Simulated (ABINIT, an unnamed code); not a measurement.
# A GW chain in ABINIT: Mg3ZnO4 (Pm-3m)

Wanted: ground state, empty states, screening and self-energy for Mg3ZnO4 (Pm-3m).

Program: ABINIT 10.8.3. Level of theory: PBEsol and many-body steps on it, plane waves. Results are calculated unless marked as measured.

Report form: the programs' logs are mostly left out.

## (1) Starting point

Symmetry: Pm-3m, No. 221, cubic system. The conventional cell has a = 4.280 Å, b = 4.280 Å, c = 4.280 Å, α = 90.00°, β = 90.00°, γ = 90.00°. Nearest to Mg lie 6 O at 2.14 Å. Nearest to Zn lie 6 O at 2.14 Å. Nearest to O lie 2 Zn at 2.14 Å and 4 Mg at 2.14 Å. O has 6 Mg at 2.14 Å nearest. Farther neighbours and most contacts between anions are not listed.

As a file:

```cif
data_structure
_symmetry_space_group_name_H-M 'P 1'
_symmetry_Int_Tables_number 1
_cell_length_a 4.2801
_cell_length_b 4.2801
_cell_length_c 4.2801
_cell_angle_alpha 90.000
_cell_angle_beta 90.000
_cell_angle_gamma 90.000
_cell_volume 78.41
loop_
_atom_site_label
_atom_site_type_symbol
_atom_site_fract_x
_atom_site_fract_y
_atom_site_fract_z
_atom_site_occupancy
Mg1 Mg 0.00000 0.50000 0.50000 1
Mg2 Mg 0.50000 0.00000 0.50000 1
Mg3 Mg 0.50000 0.50000 0.00000 1
Zn4 Zn 0.00000 0.00000 0.00000 1
O5 O 0.50000 0.00000 0.00000 1
O6 O 0.50000 0.50000 0.50000 1
O7 O 0.00000 0.00000 0.50000 1
O8 O 0.00000 0.50000 0.00000 1
```

The cell and positions are those that the Materials Project relaxed with its own functionals (PBE, PBE+U or r2SCAN), kept fixed.

## (2) Ground state

This step: ABINIT 10.8.3; DFT, PBEsol, plane waves, norm-conserving pseudopotentials.

The ground-state density comes first.

run.abi

```
acell 3*1.0 Angstrom
rprim 
  4.280077750000 0.000000000000 0.000000000000
  0.000000000000 4.280077750000 0.000000000000
  0.000000000000 0.000000000000 4.280077750000
ntypat 3
znucl 12 30 8
natom 8
typat 1 1 1 2 3 3 3 3
xred 
  0.000000000000 0.500000000000 0.500000000000
  0.500000000000 0.000000000000 0.500000000000
  0.500000000000 0.500000000000 0.000000000000
  0.000000000000 0.000000000000 0.000000000000
  0.500000000000 0.000000000000 0.000000000000
  0.500000000000 0.500000000000 0.500000000000
  0.000000000000 0.000000000000 0.500000000000
  0.000000000000 0.500000000000 0.000000000000
pp_dirpath "pseudos"
pseudos "Mg.upf, Zn.upf, O.upf"
ecut 38
ngkpt 6 6 6
nshiftk 1
shiftk 0 0 0
kptopt 1
chksymbreak 0
nband 45
occopt 1
tolvrs 1e-10
nstep 60
prtwf 0
optforces 0
optstress 0
indata_prefix "in"
outdata_prefix "out"
tmpdata_prefix "tmp"
```

On the command line:

```sh
$ OMP_NUM_THREADS=1 mpirun -n 4 abinit run.abi > log
```

Run time: 81 s. Hardware: 4 MPI ranks of Arm Neoverse V1, shared host; peak memory 0.41 GiB.

This step gave:

```yaml
total_energy: -12330.9919 eV
gap: 2.095 eV
k_of_the_valence_top: 0.5, 0.5, 0.5
k_of_the_conduction_bottom: 0, 0, 0
least_direct_gap: 3.092 eV
```

The gap is indirect, with the least direct gap 1.00 eV higher.

## (3) Bands along the symmetry lines

The cheap functional maps the bands first; the places of the edges decide which points the dearer methods must see.

Changes to run.abi since step 2:

```diff
@@ -21,14 +21,40 @@
 ecut 38
-ngkpt 6 6 6
-nshiftk 1
-shiftk 0 0 0
-kptopt 1
-chksymbreak 0
-nband 45
-occopt 1
-tolvrs 1e-10
-nstep 60
+iscf -2
+irdden 1
+kptopt 0
+nkpt 26
+kpt 
+  0.00000000 0.00000000 0.00000000
+  0.00000000 0.12500000 0.00000000
+  0.00000000 0.25000000 0.00000000
+  0.00000000 0.37500000 0.00000000
+  0.00000000 0.50000000 0.00000000
+  0.12500000 0.50000000 0.00000000
+  0.25000000 0.50000000 0.00000000
+  0.37500000 0.50000000 0.00000000
+  0.50000000 0.50000000 0.00000000
+  0.37500000 0.37500000 0.00000000
+  0.25000000 0.25000000 0.00000000
+  0.12500000 0.12500000 0.00000000
+  0.00000000 0.00000000 0.00000000
+  0.12500000 0.12500000 0.12500000
+  0.25000000 0.25000000 0.25000000
+  0.37500000 0.37500000 0.37500000
+  0.50000000 0.50000000 0.50000000
+  0.37500000 0.50000000 0.37500000
+  0.25000000 0.50000000 0.25000000
+  0.12500000 0.50000000 0.12500000
+  0.00000000 0.50000000 0.00000000
+  0.50000000 0.50000000 0.50000000
+  0.50000000 0.50000000 0.37500000
+  0.50000000 0.50000000 0.25000000
+  0.50000000 0.50000000 0.12500000
+  0.50000000 0.50000000 0.00000000
+istwfk *1
+nband 44
+nbdbuf 2
+tolwfr 1e-08
+nstep 40
 prtwf 0
-optforces 0
-optstress 0
+prtvol 0
 indata_prefix "in"
```

The job ended after 47 s (4 MPI ranks; peak memory 0.38 GiB).

Numbers from this step:

- gap: 2.095 eV
- k of the valence top: 0.5, 0.5, 0.5
- k of the conduction bottom: 0, 0, 0
- least direct gap: 3.092 eV

The gap is 2.095 eV, as in the run before at this level.

Electronic bands along the path, in eV, zero at the top of the highest filled band:

```csv
point,band 34,band 35,band 36,band 37,band 38,band 39,band 40,band 41
Γ,-2.25,-1.00,-1.00,-1.00,2.10,5.81,8.54,8.54
halfway,-2.12,-1.97,-1.18,-1.18,3.53,6.56,8.60,9.18
X,-1.81,-1.81,-1.50,-1.50,5.36,6.54,9.02,9.99
halfway,-1.86,-1.85,-1.48,-0.72,5.88,6.91,8.93,9.28
M,-1.57,-1.54,-1.54,0.00,7.10,7.57,7.57,8.09
halfway,-2.09,-1.72,-1.42,-0.82,4.36,7.16,8.67,8.91
Γ,-2.25,-1.00,-1.00,-1.00,2.10,5.81,8.54,8.54
halfway,-1.62,-1.62,-0.94,-0.94,4.83,7.43,8.25,8.25
R,-1.35,-1.35,0.00,0.00,6.08,6.08,6.08,6.61
halfway,-1.67,-1.44,-1.15,-0.64,6.00,6.73,8.03,8.19
X,-1.81,-1.81,-1.50,-1.50,5.36,6.54,9.02,9.99
jump to R,-1.35,-1.35,0.00,0.00,6.08,6.08,6.08,6.61
halfway,-1.45,-1.45,-1.19,0.00,6.65,6.77,6.77,7.25
M,-1.57,-1.54,-1.54,0.00,7.10,7.57,7.57,8.09
```

## (4) Empty states on the mesh, 2×2×2 mesh, 81 bands

The sums over transitions need many empty states on a uniform mesh; this step solves for them.

run.abi

```
acell 3*1.0 Angstrom
rprim 
  4.280077750000 0.000000000000 0.000000000000
  0.000000000000 4.280077750000 0.000000000000
  0.000000000000 0.000000000000 4.280077750000
ntypat 3
znucl 12 30 8
natom 8
typat 1 1 1 2 3 3 3 3
xred 
  0.000000000000 0.500000000000 0.500000000000
  0.500000000000 0.000000000000 0.500000000000
  0.500000000000 0.500000000000 0.000000000000
  0.000000000000 0.000000000000 0.000000000000
  0.500000000000 0.000000000000 0.000000000000
  0.500000000000 0.500000000000 0.500000000000
  0.000000000000 0.000000000000 0.500000000000
  0.000000000000 0.500000000000 0.000000000000
pp_dirpath "pseudos"
pseudos "Mg.upf, Zn.upf, O.upf"
ecut 38
ngkpt 2 2 2
nshiftk 1
shiftk 0 0 0
kptopt 1
chksymbreak 0
iscf -2
irdden 1
istwfk *1
nband 81
nbdbuf 6
tolwfr 1e-09
nstep 60
prtvol 0
indata_prefix "in"
outdata_prefix "out"
tmpdata_prefix "tmp"
```

Wall time 17 s (4 MPI ranks); peak memory 0.32 GiB.

This step gave:

- gap: 2.095 eV
- k of the valence top: 0.5, 0.5, 0.5
- k of the conduction bottom: 0, 0, 0
- least direct gap: 3.092 eV
- k points computed: 4
- lowest point of the top converged band, above the valence top: 28.87 eV

On this mesh the gap is 2.095 eV.

## (5) Screening, 2×2×2 mesh, 75 bands, screening to 98 eV

The RPA dielectric matrix is built and inverted for each q.

This step: RPA screening on PBEsol, plane waves, norm-conserving pseudopotentials.

Changes to run.abi since step 4:

```diff
@@ -26,10 +26,11 @@
 chksymbreak 0
-iscf -2
-irdden 1
 istwfk *1
-nband 81
-nbdbuf 6
-tolwfr 1e-09
-nstep 60
-prtvol 0
+occopt 1
+irdwfk 1
+optdriver 3
+nband 75
+ecuteps 3.6
+inclvkb 2
+awtr 1
+symchi 1
 indata_prefix "in"
```

Run time: 14 s. Hardware: 4 MPI ranks; peak memory 0.86 GiB.

Numbers from this step:

```
ε∞ with local fields, on this mesh, along the program's q direction : 4.422
the same without local fields                                       : 4.615
plasma frequency                                                    : 36.07 eV
plane waves in the screening matrix                                 : 171
```

Local fields lower ε∞ by 4 %. On a Γ-centred mesh this coarse the value itself is usually too large, while a short band sum pulls it down.

## (6) Self-energy, 2×2×2 mesh, 75 bands, screening to 98 eV

The self-energy is evaluated for the states that the input lists, and the levels follow from it, in one-shot runs by the linearised quasiparticle equation.

This step: G0W0 on PBEsol, plane waves, norm-conserving pseudopotentials.

Changes to run.abi since step 5:

```diff
@@ -29,8 +29,17 @@
 irdwfk 1
-optdriver 3
+optdriver 4
 nband 75
+gwcalctyp 0
+ecutsigx 38
+symsigma 1
+nkptgw 2
+kptgw 
+  0.5000000000 0.5000000000 0.5000000000
+  0.0000000000 0.0000000000 0.0000000000
+bdgw 
+  36 40
+  35 39
 ecuteps 3.6
-inclvkb 2
-awtr 1
-symchi 1
+irdscr 1
+ppmodel 1
 indata_prefix "in"
```

The job ended after 5.3 s (4 MPI ranks; peak memory 0.75 GiB; 21 s of CPU time).

Numbers from this step:

| Item | Value |
| --- | --- |
| G0W0 gap on the points computed | 4.002 eV |
| starting gap on the mesh | 2.095 eV |
| k of the valence top | 0.5, 0.5, 0.5 |
| k of the conduction bottom | 0, 0, 0 |
| Z at the valence top | 0.795 |
| Z at the conduction bottom | 0.84 |
| least direct G0W0 gap on the computed points | 4.908 eV |

The gap on the mesh goes from 2.10 eV to 4.00 eV, a correction of +1.91 eV.

Limits: finite bands, cutoff and mesh; d shell near the gap, gap tends to lie low; coarse k mesh. v1 is the top filled band, c1 the lowest empty one. Levels before and after the correction, in eV, zero at the valence-band top of each column:

```csv
,conduction bottom,valence top
Kohn-Sham,2.10,0.00
G0W0,4.00,0.00
```

```csv
,level,energy (eV)
Kohn-Sham,(0.5 0.5 0.5) v2-v1,0.000
Kohn-Sham,(0.5 0.5 0.5) c1-c3,6.083
Kohn-Sham,Γ v3-v1,-0.997
Kohn-Sham,Γ c1,2.095
Kohn-Sham,Γ c2,5.809
G0W0,(0.5 0.5 0.5) v2-v1,0.000
G0W0,(0.5 0.5 0.5) c1-c3,8.143
G0W0,Γ v3-v1,-0.906
G0W0,Γ c1,4.002
G0W0,Γ c2,8.046
```

## (7) Where the time went

Times are wall times on 4 MPI ranks of Arm Neoverse V1, shared host, good to a factor of about two.

```csv
step,time,share,memory (GiB)
ground state,81 s,49 %,0.41
bands along the symmetry lines,47 s,29 %,0.38
empty states on the mesh,17 s,10 %,0.32
screening,14 s,8 %,0.86
self-energy,5.3 s,3 %,0.75
```

## (8) What came out

| Property | Result |
| --- | --- |
| PBEsol gap | 2.10 eV, indirect |
| G0W0 gap on the mesh | 4.00 eV |
| GW settings | 2×2×2 mesh, 75 bands, screening to 98 eV, Godby-Needs plasmon pole |
| known limits | not at the basis limit; d shell near the gap, gap tends to lie low; coarse k mesh |

In words: G0W0 moves the gap on the mesh from 2.10 eV to 4.00 eV (+1.91 eV), with Z of 0.80 and 0.84 at the edges. Local fields lower the RPA ε∞ on this mesh from 4.61 to 4.42; a Γ-centred mesh this coarse tends to raise both, most where the direct gap is narrow, while a short band sum lowers them. Only 2 of the mesh's irreducible points were corrected, so a valley elsewhere could overtake. The dearest step here is «ground state». Bands and cutoff are finite, so the gap is not at the basis limit. The miss can reach some tenths of an eV and take either sign; the mesh is an error of its own. In the G0W0 run levels were corrected at 2 k points alone, so a gap called «on the mesh» is the least over those, and an edge elsewhere would be missed. The 2×2×2 mesh is coarse for this cell, which bears on the long-range parts of exchange and screening. A d shell, filled or nearly so, lies near the gap. One-shot GW converges very slowly in bands there, not always from below, and on a semilocal start the gap tends to come out low; starts rich in exact exchange can overshoot instead.

[Paths, hosts, dates, memory and timing lines, banners, echoed tables and standing remarks are left out of the program output.]

[Logs are printed without paths, hosts, clocks, repeated set-up lines and the standing remarks that a program may print on its own settings, such as how far it seeks lower states.]

[Runs of the session that timed out or met a known fault of the program may be left out.]

[Hosts, paths, dates, database ids (printed as entryN), source tags and the programs' standing remarks are cut or masked in the printed files.]

[G0W0 gaps are taken among the corrected bands and points alone; a level outside them can change the order at an edge.]

[Where the unnamed code stands beside ABINIT at settings called matched, ABINIT's density can come from a denser mesh and the files from another edition; pairs whose starting gaps differed by over 0.03 eV were left out, so agreement reads better than it is.]
